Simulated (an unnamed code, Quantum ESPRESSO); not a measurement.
# LiBr (P6_3mc): modes at Γ and the response to a field, part 3 of 3

Which modes does LiBr (P6_3mc) have at the zone centre?

Quantum ESPRESSO 7.5; DFT LDA, scalar-relativistic, plane waves, JTH PAW pseudopotentials.

So far, highest optical zone-centre mode (no LO-TO term) (cm⁻¹): step 6 (zone-centre analysis) 359; step 7 (ASR crystal) 359. The relaxed cell has a = 4.047, c = 6.484 Å (conventional setting).

**8. Sum rules set otherwise (asr no)**

Without the rule the raw error of the acoustic modes shows.

dynmat.in reads:

```
&input
   fildyn = 'g.dyn'
   asr = 'no'
   lperm = .true.
/
```

Started as:

```bash
> dynmat.x -in dynmat.in > dynmat.out
```

Output:

```text
[banner, memory and clock lines left out]
Program DYNMAT v.7.5

     Reading Dynamical Matrix from file g.dyn
     ...Force constants read
     ...epsilon and Z* read
     A direction for q was not specified:TO-LO splitting will be absent

     Polarizability (A^3 units)
     multiply by 0.604528 for Clausius-Mossotti correction
        14.253928   -0.000000    0.000000
         0.000000   14.253928   -0.000000
         0.000000   -0.000000   14.575640

     IR activities are in (D/A)^2/amu units

# mode   [cm-1]    [THz]      IR
    1     -0.58   -0.0174    0.0001
    2     -0.58   -0.0174    0.0001
    3      1.10    0.0331    0.0001
    4     41.68    1.2495    0.0000
    5     41.68    1.2495    0.0000
    6    115.84    3.4728    0.0000
    7    308.03    9.2345    7.2648
    8    321.06    9.6251    0.0000
    9    321.06    9.6251    0.0000
   10    324.22    9.7200    6.8875
   11    324.22    9.7200    6.8875
   12    359.43   10.7754    0.0000

Electronic dielectric permittivity tensor (relative, adimensional)
         2.947891   -0.000000    0.000000
         0.000000    2.947891   -0.000000
         0.000000   -0.000000    2.991854

 ... with zone-center polar mode contributions
         4.467544   -0.000000   -0.000000
        -0.000000    4.467544    0.000000
        -0.000000    0.000000    4.767725

78 [cm-1]
[end of the log left out, with the tail of the file of modes that dynmat.x writes under the same name]
```

Read from the output:

| Item | Value |
| --- | --- |
| mean static dielectric constant | 4.568 |

Zone-centre frequencies as printed; negative means imaginary. Modes:

```tsv
mode	frequency (cm⁻¹)
1	-0.58
2	-0.58
3	1.1
4	41.68
5	41.68
6	115.8
7	308
8	321.1
9	321.1
10	324.2
11	324.2
12	359.4
```

Against the first rule no mode moves by more than 1.2 cm⁻¹.

**9. The LO-TO splitting (1 0 0)**

A longitudinal polar mode sets up a macroscopic field that stiffens it; the term hangs on the direction from which q goes to zero.

dynmat.in reads:

```
&input
   fildyn = 'g.dyn'
   asr = 'simple'
   q(1) = 1.0
   q(2) = 0.0
   q(3) = 0.0
/
```

Started as:

```bash
> dynmat.x -in dynmat.in > dynmat.out
```

Output:

```text
[banner, memory and clock lines left out]
Program DYNMAT v.7.5

     Reading Dynamical Matrix from file g.dyn
     ...Force constants read
     ...epsilon and Z* read

     Polarizability (A^3 units)
     multiply by 0.604528 for Clausius-Mossotti correction
        14.253928   -0.000000    0.000000
         0.000000   14.253928   -0.000000
         0.000000   -0.000000   14.575640

     IR activities are in (D/A)^2/amu units

# mode   [cm-1]    [THz]      IR
    1     -0.00   -0.0000    0.0000
    2     -0.00   -0.0000    0.0000
    3      0.00    0.0000    0.0000
    4     41.68    1.2496    0.0000
    5     41.68    1.2496    0.0000
    6    115.84    3.4728    0.0000
    7    308.01    9.2339    7.3461
    8    321.07    9.6254    0.0000
    9    321.07    9.6254    0.0000
   10    324.23    9.7203    6.9736
   11    359.41   10.7749    0.0000
   12    399.99   11.9915    6.9736

[end of the log left out, with the tail of the file of modes that dynmat.x writes under the same name]
```

This step gave:

* highest mode moved by the LO-TO term: 400.0 cm⁻¹

Zone-centre frequencies as printed; negative means imaginary. Modes:

```tsv
mode	frequency (cm⁻¹)
1	0
2	0
3	0
4	41.68
5	41.68
6	115.8
7	308
8	321.1
9	321.1
10	324.2
11	359.4
12	400
```

The field moves one mode, from 324 to 400 cm⁻¹; the others stay.

**10. Modes along a direction of q (0 0 1)**

dynmat.in reads:

```
&input
   fildyn = 'g.dyn'
   asr = 'simple'
   q(1) = 0.0
   q(2) = 0.0
   q(3) = 1.0
/
```

Started as:

```bash
> dynmat.x -in dynmat.in > dynmat.out
```

Output:

```text
[banner, memory and clock lines left out]
Program DYNMAT v.7.5

     Reading Dynamical Matrix from file g.dyn
     ...Force constants read
     ...epsilon and Z* read

     Polarizability (A^3 units)
     multiply by 0.604528 for Clausius-Mossotti correction
        14.253928   -0.000000    0.000000
         0.000000   14.253928   -0.000000
         0.000000   -0.000000   14.575640

     IR activities are in (D/A)^2/amu units

# mode   [cm-1]    [THz]      IR
    1     -0.00   -0.0000    0.0000
    2     -0.00   -0.0000    0.0000
    3     -0.00   -0.0000    0.0000
    4     41.68    1.2496    0.0000
    5     41.68    1.2496    0.0000
    6    115.84    3.4728    0.0000
    7    321.07    9.6254    0.0000
    8    321.07    9.6254    0.0000
    9    324.23    9.7203    6.9736
   10    324.23    9.7203    6.9736
   11    359.41   10.7749    0.0000
   12    389.64   11.6811    7.3461

[end of the log left out, with the tail of the file of modes that dynmat.x writes under the same name]
```

Numbers from this step:

| Property | Result |
| --- | --- |
| highest mode moved by the LO-TO term | 389.6 cm⁻¹ |

Zone-centre frequencies as printed; negative means imaginary. Modes:

```tsv
mode	frequency (cm⁻¹)
1	0
2	0
3	0
4	41.68
5	41.68
6	115.8
7	321.1
8	321.1
9	324.2
10	324.2
11	359.4
12	389.6
```

The field moves one mode, from 308 to 390 cm⁻¹; the others stay.

**11. Modes along a direction of q (1 1 1)**

dynmat.in reads:

```
&input
   fildyn = 'g.dyn'
   asr = 'simple'
   q(1) = 1.0
   q(2) = 1.0
   q(3) = 1.0
/
```

Started as:

```bash
> dynmat.x -in dynmat.in > dynmat.out
```

Output:

```text
[banners, grids, parts of the stress and lines that vanish by symmetry left out]
[banner, memory and clock lines left out]
Program DYNMAT v.7.5

     Reading Dynamical Matrix from file g.dyn
     ...Force constants read
     ...epsilon and Z* read

     Polarizability (A^3 units)
     multiply by 0.604528 for Clausius-Mossotti correction
        14.253928   -0.000000    0.000000
         0.000000   14.253928   -0.000000
         0.000000   -0.000000   14.575640

     IR activities are in (D/A)^2/amu units

# mode   [cm-1]    [THz]      IR
    1     -0.00   -0.0000    0.0000
    2      0.00    0.0000    0.0000
[...]
11    359.41   10.7749    0.0000
   12    396.94   11.8999    7.0739

[end of the log left out, with the tail of the file of modes that dynmat.x writes under the same name]
```

This step gave:

```yaml
highest_mode_moved_by_the_lo_to_term: 396.9 cm⁻¹
```

Zone-centre frequencies as printed; negative means imaginary. Modes:

```tsv
mode	frequency (cm⁻¹)
1	0
2	0
3	0
4	41.68
5	41.68
6	115.8
7	313.1
8	321.1
9	321.1
10	324.2
11	359.4
12	396.9
```

The field moves 2 modes; the highest of them now lies at 397 cm⁻¹, where the highest that moved away lay at 324.

**12. Cross-check with the unnamed code**

The same cell goes through another code, with its own cutoff. The potentials differ. Its k mesh is centred on Γ.

This step: DFT LDA, scalar-relativistic, plane waves, PseudoDojo norm-conserving pseudopotentials (unnamed code).

input.yaml reads:

```yaml
crystal:
  lattice:
    - [4.0466238573, 0.0, 0.0]
    - [-2.0233119276, 3.5044790606, 0.0]
    - [0.0, 0.0, 6.4843072404]
  atoms:
    - { symbol: Li, position: [0.6666666667, 0.3333333333, 0.8777829812] }
    - { symbol: Li, position: [0.3333333333, 0.6666666667, 0.3777829812] }
    - { symbol: Br, position: [0.6666666667, 0.3333333333, 0.4972150188] }
    - { symbol: Br, position: [0.3333333333, 0.6666666667, 0.9972150188] }
kpoints:
  mp_grid: { grid: [6, 6, 4] }
hamiltonian:
  xc: lda
  pseudopotentials: { kind: nc, accuracy: standard }
scf:
  occupations: { method: fixed }
output:
  eigenvalues: true
phonons:
  method: dfpt
  dielectric: true
  rigid_motions: translations
```

Started as:

```bash
> dft run input.yaml --threads 4 --pin off --max-ram 8192MiB --backend cpu --events-out ev --progress --plain --runs-dir out
```

Output:

```text
Engine: dft, aarch64-unknown-linux-gnu
Pseudopotentials: kind: nc
Pseudopotential: Li, nc, valence charge 3, recommended cutoff 1006.821291 eV (normal), Li.nc.paw (PseudoDojo's, or run here from an input of PseudoDojo's; its table is named by hamiltonian.pseudopotentials.accuracy)
Pseudopotential: Br, nc, valence charge 7, recommended cutoff 598.650497 eV (normal), Br.nc.paw (PseudoDojo's, or run here from an input of PseudoDojo's; its table is named by hamiltonian.pseudopotentials.accuracy)
Functional definition: SPW92
  exchange = slater_x
  correlation = pw_c
Crystal: 4 atoms, lattice volume = 91.956 Å³
Basis set: ecut = 1006.821291 eV, 6717 PW (Γ), exchange–correlation on 90×90×144 points (8 copies of the dense FFT grid, shifted against one another)
Bands: 14, of which v1, the nominal top of the filled ones, is band 10 counted from 1 (9 counted from 0)
Symmetry: 12 space group operations
k-points: 47 of 144 (irreducible under 2 space group operations, time reversal used)
Non-local potential: Li, projectors of the file, l = 0: 2, l = 1: 2
Non-local potential: Br, projectors of the file, l = 0: 2, l = 1: 2, l = 2: 2
Initial density: superposition of atomic densities (chi_scale 0.1, normalization cell, long waves kept (reshape's long-wave potential 0.00 eV rms))
Initial wavefunctions: pseudopotential atomic-orbital guess
Functional: x = slater, c = lda
SCF iter   1: F=—  HF=-1252.865286 eV  |F-HF|=—  |Δ(HF+E_count)|=         —  Δρ=3.09e-2  dr2=7.19e-1  ethr=3.10e-3  ⟨swp⟩=4.9  Hψ=3375  notcnv=0  defer=93
preconditioner: auto → Resta (q_TF=auto, 2.116 Å⁻¹)  ε∞=2.8  [insulator: Δε(μ)=4.756 eV  Ē_g=11.567 eV  n_scr=22 (ndim 8)  ℏωp=15.5 eV  f_vac=0.000  ε∞_Penn≈2.8]
SCF iter   2: F=—  HF=-1252.587429 eV  |F-HF|=—  |Δ(HF+E_count)|=   2.78e-1  Δρ=1.51e-2  dr2=2.37e-1  ethr=3.10e-3  ⟨swp⟩=1.8  Hψ=1099  notcnv=0  defer=91
SCF iter   3: F=—  HF=-1252.470622 eV  |F-HF|=—  |Δ(HF+E_count)|=   1.17e-1  Δρ=2.70e-3  dr2=3.47e-3  ethr=1.18e-3  ⟨swp⟩=2.8  Hψ=1277  notcnv=0  defer=93
SCF iter   4: F=—  HF=-1252.471211 eV  |F-HF|=—  |Δ(HF+E_count)|=   5.89e-4  Δρ=3.10e-4  dr2=1.21e-4  ethr=1.73e-5  ⟨swp⟩=2.0  Hψ=753  notcnv=0  defer=93
SCF iter   5: F=—  HF=-1252.471248 eV  |F-HF|=—  |Δ(HF+E_count)|=   3.65e-5  Δρ=4.79e-5  dr2=2.31e-6  ethr=6.07e-7  ⟨swp⟩=2.5  Hψ=1106  notcnv=0  defer=93
SCF iter   6: F=—  HF=-1252.471247 eV  |F-HF|=—  |Δ(HF+E_count)|=   4.50e-7  Δρ=1.08e-5  dr2=1.21e-7  ethr=1.15e-8  ⟨swp⟩=2.4  Hψ=1031  notcnv=0  defer=81
SCF iter   7: F=—  HF=-1252.471247 eV  |F-HF|=—  |Δ(HF+E_count)|=  7.02e-10  Δρ=3.47e-6  dr2=1.19e-8  ethr=6.07e-10  ⟨swp⟩=2.0  Hψ=1028  notcnv=0  defer=81
SCF iter   8: F=—  HF=-1252.471247 eV  |F-HF|=—  |Δ(HF+E_count)|=   3.31e-9  Δρ=7.68e-7  dr2=5.25e-10  ethr=5.97e-11  ⟨swp⟩=2.2  Hψ=1003  notcnv=0  defer=81
SCF iter   9: F=-1252.471247 eV  HF=-1252.471247 eV  |F-HF|=0.00e0  |Δ(HF+E_count)|=  5.00e-11  Δρ=8.24e-8  dr2=5.10e-12  ethr=1.00e-12  ⟨swp⟩=10.3  Hψ=4926  notcnv=0
SCF 1 converged in 9 iterations: F = -1252.471247 eV  dr2 = 5.10e-12
DFPT response loops at Γ: preconditioner auto → none (the input reference at scf.mixing.eps_inf says where Resta's filter doesn't serve); β = 0.50; Broyden in place of MSR1
── the response to a field inside a basis, on 6×6×4 k-points: an SCF that follows is theirs, and a resumed run solves both again ──
Bands: 11, of which v1, the nominal top of the filled ones, is band 10 counted from 1 (9 counted from 0)
k-points: 24 of 144 (irreducible under 4 space group operations, time reversal used)
Initial density: handed on by an earlier stage of this run
Initial wavefunctions: pseudopotential atomic-orbital guess (no wavefunctions were taken with the density)
Eigensolver: Dense (24 Hₖ)
SCF iter   1: F=—  HF=-1252.469256 eV  |F-HF|=—  |Δ(HF+E_count)|=         —  Δρ=5.75e-5  dr2=4.35e-7  ethr=1.00e-1
preconditioner: auto → Resta (q_TF=auto, 2.116 Å⁻¹)  ε∞=3.2  [insulator: Δε(μ)=5.243 eV  Ē_g=10.403 eV  n_scr=22 (ndim 8)  ℏωp=15.5 eV  f_vac=0.019  ε∞_Penn≈3.2]
SCF iter   2: F=—  HF=-1252.469256 eV  |F-HF|=—  |Δ(HF+E_count)|=   8.12e-7  Δρ=2.97e-5  dr2=1.25e-7  ethr=2.17e-9
SCF iter   3: F=-1252.469257 eV  HF=-1252.469257 eV  |F-HF|=4.87e-10  |Δ(HF+E_count)|=   3.26e-7  Δρ=1.05e-6  dr2=6.54e-10  ethr=6.26e-10
SCF 1 converged in 3 iterations: F = -1252.469257 eV  dr2 = 6.54e-10
DFPT response loops at Γ: mixed as the last ones told, above
SCF converged after 9 iterations
Free energy (F): -1252.471247 eV
Harris-Foulkes:  -1252.471247 eV  (|F-HF|=0.00e0)
Internal energy: -1252.471247 eV  (E = F + TS)
E sigma→0 (E₀):  -1252.471247 eV
Fermi energy:    0.586865 eV
--- Per-component energies (eV) ---
  E_band       = -224.032392
  E_kinetic    = 520.291528
  E_local      = -742.970078  (includes V_loc(G=0)·N_el)
  E_nonlocal   = -118.704712
  E_hartree    = 216.650553
  E_xc         = -370.092709
  E_vxc        = -315.950205  (∫ρ·V_xc dr)
  E_ewald      = -757.645829
  E_smearing   = -0.000000  (= −TS)
  E_closure    = 0.000000  (closes the sum)
  Σ components = -1252.471247   (vs F -1252.471247, Δ=0.00e0)
--- Band table (eV; the first three rows and the last of 47) ---
  k-point 0: bands = [... 6 lower, 0.0827, 0.5016, 0.5016, 0.5869, 5.4012, 7.4010, 9.0230, 9.0230]
  k-point 1: bands = [... 6 lower, 0.1410, 0.1410, 0.4371, 0.4371, 5.9029, 7.2799, 9.0517, 9.0517]
  k-point 2: bands = [... 6 lower, 0.2859, 0.2859, 0.2859, 0.2859, 6.7809, 6.7809, 9.2859, 9.2859]
  k-point 46: bands = [... 6 lower, -0.8324, -0.4841, -0.2918, 0.0508, 7.1243, 7.7409, 8.6219, 9.3733]
--- Phonons (Γ-DFPT): 4 representative perturbations + reference, on 47 of 144 k-points (Σ response iterations 16) ---
  k mesh reduced under 2 symmetry operations, with k and −k counted as one. Each operation leaves every solved perturbation unchanged. A smaller set is not considered because the run solves the response to a homogeneous field
  ASR residual: 9.191e-5 → 0.000e0 eV/Å²; symmetrization residual: 9.893e-7 eV/Å²
  ASR residual per site (eV/Å²): 2.22e-5 2.22e-5 9.19e-5 9.19e-5
  Γ frequencies (cm⁻¹): 0.00 0.00 0.00 42.18 42.18 115.66 305.82 318.82 318.82 321.95 321.95 357.91
  ε∞ (high-frequency dielectric tensor):
        2.935908    -0.000000     0.000000
       -0.000000     2.935908     0.000000
        0.000000     0.000000     2.982278
  ε⁰ (static dielectric tensor: ions relaxed, cell fixed):
        4.512929    -0.000000     0.000000
       -0.000000     4.512929     0.000000
        0.000000     0.000000     4.825480
  ε⁰ − ε∞ (ionic part):
        1.577021    -0.000000     0.000000
       -0.000000     1.577021     0.000000
        0.000000     0.000000     1.843203
  softest optical mode at Γ: 42.18 cm⁻¹; the repairs (sum rule, projections) moved no ω² at Γ by more than (1.16 cm⁻¹)²
  Born effective charges Z* (e; rows j = field, columns β = displacement):
    site 0:
         0.98755   -0.00000    0.00000
        -0.00000    0.98755   -0.00000
         0.00000   -0.00000    1.01417
    site 1:
         0.98755   -0.00000    0.00000
        -0.00000    0.98755    0.00000
         0.00000    0.00000    1.01417
    site 2:
        -0.98755    0.00000    0.00000
         0.00000   -0.98755    0.00000
         0.00000   -0.00000   -1.01417
    site 3:
        -0.98755   -0.00000   -0.00000
         0.00000   -0.98755   -0.00000
        -0.00000    0.00000   -1.01417
  Z* charge neutrality: 1.386e-3 e pre-enforcement
  solved inside a basis spanned on kpoints, on 6×6×4 k-points, its susceptibility summed on 10×10×6: ε∞ is read to err by 6.1e-3, Z* by 8.0e-3 e (field_mesh: kpoints solves on kpoints); Z* is corrected for what the basis lacks
  optical modes at Γ without the LO–TO term, one row a degenerate level:
      ω (cm⁻¹)  modes    IR ((D/Å)²/amu)
         42.18      2             0.0000
        115.66      1             0.0000
        305.82      1             7.4324
        318.82      2             0.0000
        321.95      2            14.0946
        357.91      1             0.0000
  optical modes at Γ + LO–TO along q̂ = [1.0000, 0.0000, 0.0000]:
      ω (cm⁻¹)  modes    IR ((D/Å)²/amu)
         42.18      2             0.0000
        115.66      1             0.0000
        305.82      1             7.4324
        318.82      2             0.0000
        321.95      1             7.0473
        357.91      1             0.0000
        399.15      1             7.0473
  optical modes at Γ + LO–TO along q̂ = [0.0000, 1.0000, 0.0000]:
      ω (cm⁻¹)  modes    IR ((D/Å)²/amu)
         42.18      2             0.0000
        115.66      1             0.0000
        305.82      1             7.4324
        318.82      2             0.0000
        321.95      1             7.0473
        357.91      1             0.0000
        399.15      1             7.0473
  optical modes at Γ + LO–TO along q̂ = [0.0000, 0.0000, 1.0000]:
      ω (cm⁻¹)  modes    IR ((D/Å)²/amu)
         42.18      2             0.0000
        115.66      1             0.0000
        318.82      2             0.0000
        321.95      2            14.0946
        357.91      1             0.0000
        389.01      1             7.4324
```

Elapsed: 45 s, on 4 threads; peak memory 1.2 GiB.

This step gave:

```
gap on the k-mesh                                : 4.814 eV
sum-rule residual before enforcement             : 9.19e-5 eV/Å²
miss of the charge sum rule                      : 0.001386 e
estimated error of the dielectric tensor         : 0.006134
estimated error of the Born charges              : 0.007998 e
highest optical zone-centre mode (no LO-TO term) : 357.9 cm⁻¹
lowest optical zone-centre mode                  : 42.18 cm⁻¹
mean high-frequency dielectric constant          : 2.951
largest Born charge in size (third of the trace) : 0.9965 e
mean static dielectric constant                  : 4.617
highest mode moved by the LO-TO term             : 399.1 cm⁻¹
```

Transverse modes. Infrared lines, with heights relative to the strongest:

```tsv
position (cm⁻¹)	label	IR intensity ((D/Å)²/amu), degenerate modes summed, relative
42	E2	0.0
116	B1	0.0
306	A1	53
319	E2	0.0
322	E1	100
358	B1	0.0
```

**13. The two compared: QE JTH and the unnamed code, PseudoDojo**

Worked out from the results:

| Item | Value |
| --- | --- |
| root-mean-square difference | 1.77 cm⁻¹ |
| largest difference | 2.28 cm⁻¹ |

Frequencies side by side, by row:

```tsv
q (reciprocal lattice)	mode	QE JTH (cm⁻¹)	unnamed code, PseudoDojo (cm⁻¹)
0 0 0	1	0	0
0 0 0	2	0	0
0 0 0	3	0	0
0 0 0	4	41.68	42.18
0 0 0	5	41.68	42.18
0 0 0	6	115.8	115.7
0 0 0	7	308	305.8
0 0 0	8	321.1	318.8
0 0 0	9	321.1	318.8
0 0 0	10	324.2	321.9
0 0 0	11	324.2	321.9
0 0 0	12	359.4	357.9
```

The two runs side by side. Further quantities:

```tsv
quantity	QE JTH	unnamed code, PseudoDojo
mean ε∞	2.963	2.951
largest Born charge in size (e; the first before, the second after the charge sum rule)	0.998	0.996
```

At the zone centre the largest difference (acoustic modes at Γ apart) is 0.6 % of the highest mode.

**14. What came out**

- space group after relaxation: P6_3mc
- volume per atom: 23.0 Å³
- gap on the k-mesh: 4.80 eV
- highest optical zone-centre mode (no LO-TO term): 359.4 cm⁻¹
- lowest optical zone-centre mode: 41.7 cm⁻¹
- highest mode moved by the LO-TO term: 400.0 cm⁻¹
- mean high-frequency dielectric constant: 2.96
- largest Born charge in size (third of the trace): 0.998 e
- mean static dielectric constant: 4.59
- imaginary optical modes at the zone centre (no q mesh in this session): none
- largest difference from the unnamed code, PseudoDojo: 2.28 cm⁻¹

In words: At the LDA level the optical modes of LiBr (P6_3mc) at the zone centre (no LO-TO term) run from 42 to 359 cm⁻¹. Along the directions run, the highest mode that the macroscopic field moves lies at 400 cm⁻¹. Lattice motion raises the mean dielectric constant from 2.963 to 4.587. The Born charge of Li is 0.9839 e against a formal charge of +1, close to the ionic value. Of the 9 optical modes, 4 are Raman active alone, 2 are silent and 3 are both infrared and Raman active. QE JTH and the unnamed code, PseudoDojo differ by 1.8 cm⁻¹ in the root mean square and by 2.3 cm⁻¹ at most, 0.6 % of the highest mode compared (acoustic modes at Γ left out); the two use different potentials, and the cell was not relaxed for the second set. These are harmonic frequencies at zero temperature: anharmonic shifts and linewidths and thermal expansion are left out. The structure comes from a database and need not be the phase that is stable at ambient conditions.

[Host names and launcher messages were left out of these logs when they were recorded.]

[Logs are printed without paths, hosts, clocks, repeated set-up lines and the standing remarks that a program may print on its own settings, such as how far it seeks lower states.]

[Hosts, paths, dates, database ids (printed as entryN), source tags and the programs' standing remarks are cut or masked in the printed files.]
